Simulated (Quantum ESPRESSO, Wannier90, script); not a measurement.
# TiCo3: a test of exchange couplings that could not be completed, part 2 of 2

Aim: exchange couplings of TiCo3 from a Wannier model, and a test of them on the energies of other orders.

Quantum ESPRESSO, Wannier90 and TB2J; PBE, plane waves, collinear spins.

So far. Step 2 (Self-consistent run): The run ends ferrimagnetic, in the typed pattern.

**8. Order ferro +++**

Level of this step: PBE plane-wave DFT, collinear spins, PseudoDojo norm-conserving scalar-relativistic potentials (Quantum ESPRESSO).

The input, order.in:

```
&control
  calculation = 'scf', prefix = 'w', outdir = './tmp', pseudo_dir = './pseudo'
/
&system
  ibrav = 0, nat = 4, ntyp = 2
  ecutwfc = 82
  occupations = 'smearing', smearing = 'fd', degauss = 0.003675
  nspin = 2
  starting_magnetization(2) = 0.176
/
&electrons
  conv_thr = 1e-07, mixing_beta = 0.25, mixing_mode = 'local-TF', electron_maxstep = 100
/
CELL_PARAMETERS angstrom
 3.57100000 0.00000000 0.00000000
 0.00000000 3.57100000 0.00000000
 0.00000000 0.00000000 3.57100000
ATOMIC_SPECIES
 Ti 1.0 Ti.upf
 Co 1.0 Co.upf
ATOMIC_POSITIONS crystal
 Ti 0.00000000 0.00000000 0.00000000
 Co 0.00000000 0.50000000 0.50000000
 Co 0.50000000 0.00000000 0.50000000
 Co 0.50000000 0.50000000 0.00000000
K_POINTS automatic
 8 8 8 0 0 0
```

Command:

```console
> OMP_NUM_THREADS=1 mpirun -n 4 pw.x -nk 4 -in order.in > order.out
```

Log:

```text
[excerpt: banner, timings and solver notes left out]
[banner, memory and clock lines left out]
     bravais-lattice index     =            0
     lattice parameter (alat)  =       6.7482  a.u.
     unit-cell volume          =     307.3025 (a.u.)^3
     number of atoms/cell      =            4
     number of atomic types    =            2
     number of electrons       =        63.00
[...]
xc contribution           =    -185.77827026 Ry
     ewald contribution        =    -680.41822755 Ry
     total magnetization       =     2.63 Bohr mag/cell
     absolute magnetization    =     3.97 Bohr mag/cell
     convergence has been achieved in  13 iterations
     XML data file, charge density, pseudopotentials, collected wavefunctions
                                        0.00s GPU  (     850 calls)
                                        0.00s GPU  (     850 calls)
[key lines of the parts left out:]
!    total energy              =   -1036.99770248 Ry
the Fermi energy is    18.8297 ev
```

Elapsed: 68 s, on 4 MPI ranks of Intel Xeon at 2.70GHz, shared host.

The run ends ferrimagnetic, with a largest moment of 1.09 μB and 0.006 eV an atom from the first run.

**9. Order antiferro q=(0,1/2,1/2) +−+−+−**

The input, order.in:

```
&control
  calculation = 'scf', prefix = 'w', outdir = './tmp', pseudo_dir = './pseudo'
/
&system
  ibrav = 0, nat = 8, ntyp = 3
  ecutwfc = 82
  occupations = 'smearing', smearing = 'fd', degauss = 0.003675
  nspin = 2
  starting_magnetization(2) = 0.176
  starting_magnetization(3) = -0.176
/
&electrons
  conv_thr = 1e-07, mixing_beta = 0.25, mixing_mode = 'local-TF', electron_maxstep = 100
/
CELL_PARAMETERS angstrom
 3.57100000 0.00000000 0.00000000
 0.00000000 7.14200000 0.00000000
 0.00000000 3.57100000 3.57100000
ATOMIC_SPECIES
 Ti 1.0 Ti.upf
 Co1 1.0 Co.upf
 Co2 1.0 Co.upf
ATOMIC_POSITIONS crystal
 Ti 0.00000000 0.00000000 0.00000000
 Ti 0.00000000 0.50000000 0.00000000
 Co1 0.00000000 0.00000000 0.50000000
 Co2 0.00000000 0.50000000 0.50000000
 Co1 0.50000000 0.75000000 0.50000000
 Co2 0.50000000 0.25000000 0.50000000
 Co1 0.50000000 0.25000000 0.00000000
 Co2 0.50000000 0.75000000 0.00000000
K_POINTS automatic
 8 8 8 0 0 0
```

Log:

```text
[excerpt: banner, timings and solver notes left out]
[banner, memory and clock lines left out]
     bravais-lattice index     =            0
     lattice parameter (alat)  =       6.7482  a.u.
     unit-cell volume          =     614.6051 (a.u.)^3
     number of atoms/cell      =            8
     number of atomic types    =            3
     number of electrons       =       126.00
[...]
xc contribution           =    -371.33569689 Ry
     ewald contribution        =   -1360.83645510 Ry
     total magnetization       =    -0.00 Bohr mag/cell
     absolute magnetization    =     0.02 Bohr mag/cell
     convergence has been achieved in  35 iterations
     XML data file, charge density, pseudopotentials, collected wavefunctions
                                        0.00s GPU  (   10574 calls)
                                        0.00s GPU  (   10574 calls)
[key lines of the parts left out:]
!    total energy              =   -2073.98496925 Ry
the Fermi energy is    18.6436 ev
```

Wall time 63 min (4 MPI ranks).

The run ends non-magnetic, with a largest moment of 0.00 μB and 0.024 eV an atom from the first run.

**10. Order antiferro q=(0,0,1/2) +−−++−**

This run holds the same structure in another cell (b 7.142 → 3.571 Å, c 5.050 → 7.142 Å, α 45.0 → 90.0°).

The input, order.in:

```
&control
  calculation = 'scf', prefix = 'w', outdir = './tmp', pseudo_dir = './pseudo'
/
&system
  ibrav = 0, nat = 8, ntyp = 3
  ecutwfc = 82
  occupations = 'smearing', smearing = 'fd', degauss = 0.003675
  nspin = 2
  starting_magnetization(2) = 0.176
  starting_magnetization(3) = -0.176
/
&electrons
  conv_thr = 1e-07, mixing_beta = 0.25, mixing_mode = 'local-TF', electron_maxstep = 100
/
CELL_PARAMETERS angstrom
 3.57100000 0.00000000 0.00000000
 0.00000000 3.57100000 0.00000000
 0.00000000 0.00000000 7.14200000
ATOMIC_SPECIES
 Ti 1.0 Ti.upf
 Co1 1.0 Co.upf
 Co2 1.0 Co.upf
ATOMIC_POSITIONS crystal
 Ti 0.00000000 0.00000000 0.00000000
 Ti 0.00000000 0.00000000 0.50000000
 Co1 0.00000000 0.50000000 0.25000000
 Co2 0.00000000 0.50000000 0.75000000
 Co2 0.50000000 0.00000000 0.25000000
 Co1 0.50000000 0.00000000 0.75000000
 Co1 0.50000000 0.50000000 0.00000000
 Co2 0.50000000 0.50000000 0.50000000
K_POINTS automatic
 8 8 4 0 0 0
```

Log:

```text
[excerpt: banner, timings and solver notes left out]
[banner, memory and clock lines left out]
     bravais-lattice index     =            0
     lattice parameter (alat)  =       6.7482  a.u.
     unit-cell volume          =     614.6051 (a.u.)^3
     number of atoms/cell      =            8
     number of atomic types    =            3
     number of electrons       =       126.00
[...]
xc contribution           =    -371.33772453 Ry
     ewald contribution        =   -1360.83645510 Ry
     total magnetization       =     0.00 Bohr mag/cell
     absolute magnetization    =     0.03 Bohr mag/cell
     convergence has been achieved in  21 iterations
     XML data file, charge density, pseudopotentials, collected wavefunctions
                                        0.00s GPU  (    1956 calls)
                                        0.00s GPU  (    1956 calls)
[key lines of the parts left out:]
!    total energy              =   -2073.98509730 Ry
the Fermi energy is    18.6475 ev
```

It took 9.6 min on 4 MPI ranks; 38 min of CPU time.

The run ends non-magnetic, with a largest moment of 0.01 μB and 0.024 eV an atom from the first run.

**11. Summary of results**

```yaml
test_of_the_couplings: not completed
```

**Reading.** No other order kept its typed signs at an energy within 1 eV a magnetic atom, so there is no difference of energies to predict.

[Logs and program files are shortened in this print: banners, set-up blocks, solver, clock and traceback lines can be left out without a mark of their own.]

[Logs are printed without paths, hosts, clocks, repeated set-up lines and the standing remarks that a program may print on its own settings, such as how far it seeks lower states.]

[Hosts, paths, dates, database ids (printed as entryN), source tags and the programs' standing remarks are cut or masked in the printed files.]

[Where a cell is said to come from a database of computed structures, the database is the Materials Project.]

[Lattice constants of own cells that a recipe calls measured were typed without a cited source.]

[This study's Quantum ESPRESSO runs used version 7.5.]
